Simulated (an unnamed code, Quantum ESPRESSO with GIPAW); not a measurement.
# Working through the 19F shielding tensor of K3YF6

A GIPAW calculation (PBEsol, plane-wave PAW, Quantum ESPRESSO with GIPAW in a patched development version; no macroscopic shape term) gives this shielding tensor, in ppm and Cartesian axes, for one F site of K3YF6 (atom 13; bound to YK3; site symmetry 1):

```
    191.35       89.16       26.77
     87.44      276.49       61.80
     26.56       60.16      145.37
```

The cell is the P2_1/c form of a database entry, atoms relaxed, static and at 0 K.

To turn shieldings into shifts, lines fitted to measured solids are used. 19F: δ = (92.8 − σ) / 1.248, zero at CFCl3, fitted to 11 measured values, from BaF2, BaLiF3, CdF2, InF3, KF, LiF, MgF2, NaF and YF3 and others, with a scatter of 7.9 ppm r.m.s. (this compound left out) (CaF2, LaF3 and ScF3 fall off this line, as semilocal functionals put their cations' empty d or f shells too low, and are left out), on σ without the shape term. Kinds of site that fitted badly were split off after the misses were seen, so the scatter is that of the points kept.

**Task.** Find the isotropic shielding, the principal values, span and skew, and the reduced anisotropy and asymmetry, and turn them into shifts.

1. The isotropic value is a third of the trace: (191.35 + 276.49 + 145.37) / 3 = 204.4 ppm.

2. Line positions depend to first order on the symmetric part alone, (σ + σᵀ)/2. The antisymmetric part, at most 0.9 ppm here, drops out. Less the isotropic value, the symmetric part is

```
    -13.05       88.30       26.66
     88.30       72.09       60.98
     26.66       60.98      -59.03
```

3. For this traceless matrix D, let p = tr(D²)/6 = 5551 and q = det(D)/2 = 400133. With φ = arccos(q / p^(3/2)) / 3 = 4.88°, the eigenvalues are 2√p cos(φ + 120°·m): 148.5, -63.3 and -85.2. So σ11 = 119.2, σ22 = 141.1 and σ33 = 352.9 ppm.

4. Span Ω = σ33 − σ11 = 233.7 ppm. Skew κ = 3(σ_iso − σ22)/Ω = 0.81.

5. In the Haeberlen order, zz is the value farthest from σ_iso (352.9), yy the nearest (141.1). The reduced anisotropy is σ_zz − σ_iso = 148.5 ppm and η = (σ_yy − σ_xx)/(σ_zz − σ_iso) = 0.15.

6. On the shift scale δ = (92.8 − σ) / 1.248: δ_iso = -89.4 ppm, δ11 = -21.1, δ22 = -38.7, δ33 = -208.4 ppm. From the shielding alone, a static powder pattern of a rigid site has its edges at δ11 and δ33 and its peak at δ22; dipolar couplings among these abundant spins would blur it. The line's scatter, 7.9 ppm, is the least error to expect on δ_iso. The slope was fitted to isotropic values, so its use on principal values is an assumption.

Measured cost of this study's runs, whether or not they are used above (PBEsol, K3YF6, 20 atoms, k-mesh 3×2×2, cutoff 55 Ry), all on 8 MPI ranks of Arm Neoverse V2, shared host:

| program | run | wall time |
| --- | --- | --- |
| Quantum ESPRESSO's pw.x | SCF | 67 s |
| Quantum ESPRESSO's gipaw.x | NMR shieldings | 17 min |

Each time is that of one step. Some steps read the files of earlier runs, which need not all be listed here.

[Banner, clock, file and message-heading lines were taken out of the pw.x and gipaw.x logs.]

[Logs are printed without paths, hosts, clocks, repeated set-up lines and the standing remarks that a program may print on its own settings, such as how far it seeks lower states.]

[Hosts, paths, dates, database ids (printed as entryN), source tags and the programs' standing remarks are cut or masked in the printed files.]

[This study's Quantum ESPRESSO runs used a patched development version (8.0dev).]
